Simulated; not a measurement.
# Lattice dynamics of ZnS (F-43m)

Task: relax ZnS (F-43m), then find its harmonic phonons.

Calculated with an electronic-structure code; DFT PBE, scalar-relativistic, plane waves, PAW.

The experiments to compare with:

For ZnS, sphalerite (zinc blende) (untreated commercial multispectral-grade CVD/HIP polycrystalline window), “On the Surface Hardening of Zinc Sulfide Windows by Gallium Sulfide” (2024, pmc:11595366) gives, by powder X-ray diffraction: lattice constant a (cubic a, untreated; bracketed figure appears to be the next digit …) 5.411 Å [commercial polycrystalline ceramic window; bracketed digit ambiguous (next digit or …].

For ZnS, zincblende (literature value, sample not described, 19 K), “Electronic, vibrational, and thermodynamic properties of ZnS (zincblende and rocksalt structure)” (2009, arxiv:0911.5022) quotes earlier work: band gap (direct gap E0 at Gamma) 3.85 eV [literature value at 19 K; includes electron-phonon renormalization, which the paper puts …].

Report form: the programs' logs are mostly left out.

The database entry behind the starting cell differs from later determinations by our own check (about 0.1 % short), so it need not match the best structure at ambient conditions.

## (1) Set-up

Symmetry: F-43m, No. 216, cubic system. The conventional cell has a = 5.404 Å, b = 5.404 Å, c = 5.404 Å, α = 90.00°, β = 90.00°, γ = 90.00°. Nearest to Zn lie 4 S at 2.34 Å. Nearest to S lie 4 Zn at 2.34 Å. Farther neighbours and most contacts between anions are not listed.

## (2) Relaxation

The cell and atoms are relaxed, since residual forces and stress would shift the frequencies.

Input file input.yaml:

```yaml
crystal:
  lattice:
    - [0.0, 2.702, 2.702]
    - [2.702, 0.0, 2.702]
    - [2.702, 2.702, 0.0]
  atoms:
    - { symbol: Zn, position: [0.25, 0.25, 0.25] }
    - { symbol: S, position: [0.0, 0.0, 0.0] }
kpoints:
  mp_grid: { grid: [8, 8, 8] }
hamiltonian:
  xc: pbe
scf:
  occupations: { method: gaussian, width: 0.02 }
output:
  forces: true
  stress: true
  eigenvalues: true
relax:
  adjacent_minimum: "off"
  f_tol: 0.005
  max_steps: 80
  cell: { stress_tol: 0.05 }
```

Launch:

```bash
dft run input.yaml --threads 4 --pin off --max-ram 8192MiB --backend cpu --events-out ev --progress --plain --runs-dir out
```

Wall time 7.4 s (4 threads of Intel Xeon at 2.50GHz (Skylake/Cascade Lake), shared host); peak memory 0.36 GiB; 19 s of CPU time.

Relaxation path:

```tsv
step	energy less that of the first step (eV)	largest force component (eV/Å)	pressure (GPa)	volume (Å³)
1	0.0000	0.0000	1.60	39.45
2	-0.0033	0.0000	0.68	39.94
3	-0.0039	0.0000	0.02	40.31
4*	-0.0043	0.0000	0.02	40.31
```

Relaxation steps marked * repeat the geometry before them on a plane-wave basis chosen anew for their cell, so energy and pressure can jump there.

The run keeps the 24 symmetry operations that it works with, so distortions that break them were not tested.

```tsv
conventional cell, symmetrised	before	after	change
a (Å)	5.404	5.443	+0.7 %
b (Å)	5.404	5.443	+0.7 %
c (Å)	5.404	5.443	+0.7 %
volume (Å³/atom)	19.73	20.16	+2.2 %
```

The relaxed structure:

```xyz
2
Lattice="0.0000 2.7215 2.7215 2.7215 0.0000 2.7215 2.7215 2.7215 0.0000" Properties=species:S:1:pos:R:3 pbc="T T T"
Zn    1.3607    1.3607    1.3607
S     0.0000    0.0000    0.0000
```

This step gave:

| Item | Value |
| --- | --- |
| pressure | 0.02341 GPa |
| gap on the k-mesh | 2.016 eV |
| volume per atom | 20.16 Å³ |
| direct gap on mesh | 2.016 eV |

In this step the volume went from 19.73 to 20.16 Å³/atom.

## (3) Tight relaxation

Phonons need a cell at rest on their own settings, so the relaxation is repeated with tight tolerances on forces and stress, using the mesh and the filling of the phonon run that follows.

input.yaml, the sections that differ from step 2:

```yaml
crystal:
  lattice:
    - [0.0, 2.7214990603, 2.7214990603]
    - [2.7214990603, 0.0, 2.7214990603]
    - [2.7214990603, 2.7214990603, 0.0]
  atoms:
    - { symbol: Zn, position: [0.25, 0.25, 0.25] }
    - { symbol: S, position: [0.0, 0.0, 0.0] }
scf:
  occupations: { method: fixed }
relax:
  adjacent_minimum: "off"
  f_tol: 0.001
  max_steps: 60
  cell: { stress_tol: 0.01 }
# kpoints, hamiltonian, output: as in step 2
```

Wall time 6.5 s (4 threads); peak memory 0.36 GiB.

Little changed from the start: no atom moved by 0.005 Å and no cell edge by 0.1 %.

This step gave:

* pressure: 1.47e-4 GPa
* gap on the k-mesh: 2.015 eV
* direct gap on mesh: 2.015 eV

The forces vanish by symmetry and the pressure is 0.000 GPa, within the tolerances set. The cell now holds 20.16 Å³/atom.

## (4) Zone-centre response

The zone centre is the only wavevector solved here; it holds the modes that light can see, as far as symmetry allows. The response to a homogeneous field gives the Born charges and the dielectric tensor.

input.yaml, the sections that differ from step 3:

```yaml
crystal:
  lattice:
    - [0.0, 2.7218044888, 2.7218044888]
    - [2.7218044888, 0.0, 2.7218044888]
    - [2.7218044888, 2.7218044888, 0.0]
  atoms:
    - { symbol: Zn, position: [0.25, 0.25, 0.25] }
    - { symbol: S, position: [0.0, 0.0, 0.0] }
output:
  eigenvalues: true
phonons:
  method: dfpt
  dielectric: true
  rigid_motions: translations
# kpoints, hamiltonian, scf: as in step 3
# relax: removed
```

Run time: 37 s. Hardware: 4 threads; peak memory 0.54 GiB.

This step gave:

```yaml
sum_rule_residual_before_enforcement: 3.79e-4 eV/Å²
miss_of_the_charge_sum_rule: 4.23e-4 e
estimated_error_of_the_dielectric_tensor: 0.01594
estimated_error_of_the_born_charges: 0.01271 e
point_group: -43m
highest_optical_mode_at_the_zone_centre_no_lo_to_term: 260.0 cm⁻¹
lowest_optical_zone_centre_mode: 260.0 cm⁻¹
mean_high_frequency_dielectric_constant: 5.948
largest_born_charge_third_of_the_trace: 2.024 e
mean_static_dielectric_constant: 9.383
top_of_the_zone_centre_spectrum_with_the_field: 326.6 cm⁻¹
```

Without the LO-TO term. Patterns of degenerate modes are one choice out of their space. Modes at Γ, with each element's share of the kinetic energy:

```tsv
mode	frequency (cm⁻¹)	symmetry	Zn %	S %
1	0.0	acoustic	67	33
2	0.0	acoustic	67	33
3	0.0	acoustic	67	33
4	260.0	T2	33	67
5	260.0	T2	33	67
6	260.0	T2	33	67
```

Displacements in mode 5 (260.0 cm⁻¹), the largest set to 1:
```
Zn1  0.00 -0.49  0.00
S2   0.00  1.00  0.00
```

Optical modes at the zone centre, without and with the macroscopic field of the longitudinal modes; each column is sorted by frequency, so a row need not hold one and the same mode. Modes with and without the field, by row:

```tsv
rank among optical modes	no field (cm⁻¹)	q along (1, 0, 0) (cm⁻¹)
1	260	260
2	260	260
3	260	326.6
```

Born charge (rows field, columns displacement) (e), principal values of the symmetric part by kind of site:

```tsv
atom	atoms with these values	low	middle	high	mean
Zn1	1	2.02	2.02	2.02	2.02
S2	1	-2.02	-2.02	-2.02	-2.02
```

In full for S2:

```
-2.02  0.00  0.00
 0.00 -2.02  0.00
 0.00  0.00 -2.02
```

High-frequency dielectric tensor:

```
5.95 0.00 0.00
0.00 5.95 0.00
0.00 0.00 5.95
```

Static dielectric tensor (ions relaxed, fixed cell):

```
9.38 0.00 0.00
0.00 9.38 0.00
0.00 0.00 9.38
```

Transverse modes. Lines of the infrared spectrum (strongest = 100):

```tsv
position (cm⁻¹)	label	relative intensity
260	T2	100
```

Before it was imposed, the acoustic sum rule was missed by 3.8e-4 eV/Å² and the charge sum rule by 4.2e-4 e. Small misses are needed for a sound result but don't prove that mesh and cutoff are converged. The lowest optical mode is real, 260 cm⁻¹.

The log warns of the k mesh: “the force constants stand on the 8×8×8 k-mesh, whose period is 12.78 times the interband length at k = (0.0000, 0.0000, 0.0000), direct gap 2.015 eV, under 14: take them and everything formed from them as unconverged”.

## (5) Results

| Property | Result |
| --- | --- |
| space group after relaxation (within 0.01 Å) | F-43m |
| volume per atom | 20.2 Å³ |
| gap on the k-mesh | 2.01 eV |
| highest optical mode at the zone centre (no LO-TO term) | 260 cm⁻¹ |
| top of the zone-centre spectrum with the field | 327 cm⁻¹ |
| lowest optical zone-centre mode | 260 cm⁻¹ |
| mean high-frequency dielectric constant | 5.95 |
| mean static dielectric constant | 9.38 |
| largest Born charge (third of the trace) | 2.02 e |
| imaginary modes at Γ (the only wavevector solved) | none |

**Reading.** The structure is stable against zone-centre distortions, since no mode there is imaginary; other wavevectors were not solved, so zone-boundary instabilities are untested. Without the field, the optical modes at Γ form one degenerate level at 260 cm⁻¹. No dispersion was computed. The highest mode in this list at Γ, 260.0 cm⁻¹, has its largest share on S (67 % of the kinetic energy). With the macroscopic field of the longitudinal modes the top of the zone-centre spectrum lies at 327 cm⁻¹, against 260 cm⁻¹ without it. Lattice motion raises the mean dielectric constant from 5.948 to 9.383. The strongest infrared line is at 260 cm⁻¹. With the field response the log warns that the k mesh is coarse for the force constants too, so the frequencies may not be converged. These are harmonic frequencies at zero temperature: anharmonic shifts, linewidths and thermal expansion are left out.

Comparison with the measured values:

| quantity | measured | PBE, PAW |
| --- | --- | --- |
| lattice constant a (Å) | 5.411 | 5.444 (+0.6 %) |
| band gap (direct gap) (eV) | 3.85 | 2.01 (-1.84 eV) |

Measured values from pmc:11595366 (2024) and arxiv:0911.5022 (2009).

Verdict: The lattice constant a is off by +0.6 %: good agreement. The band gap is off by -1.84 eV: a clear miss. Local and semilocal functionals usually give gaps below the measured ones. Zero-point and thermal motion shift the measured gap. The grades are ours: good and fair within 0.7 and 1.5 % for the lattice constant a. For lattice constants the calculation has a static lattice, without zero-point motion or thermal expansion. As a rule both would widen the computed cell, so the excess over experiment is if anything larger than shown.

[Logs are printed without paths, hosts, clocks, repeated set-up lines and the standing remarks that a program may print on its own settings, such as how far it seeks lower states.]

[Hosts, paths, dates, database ids (printed as entryN), source tags and the programs' standing remarks are cut or masked in the printed files.]
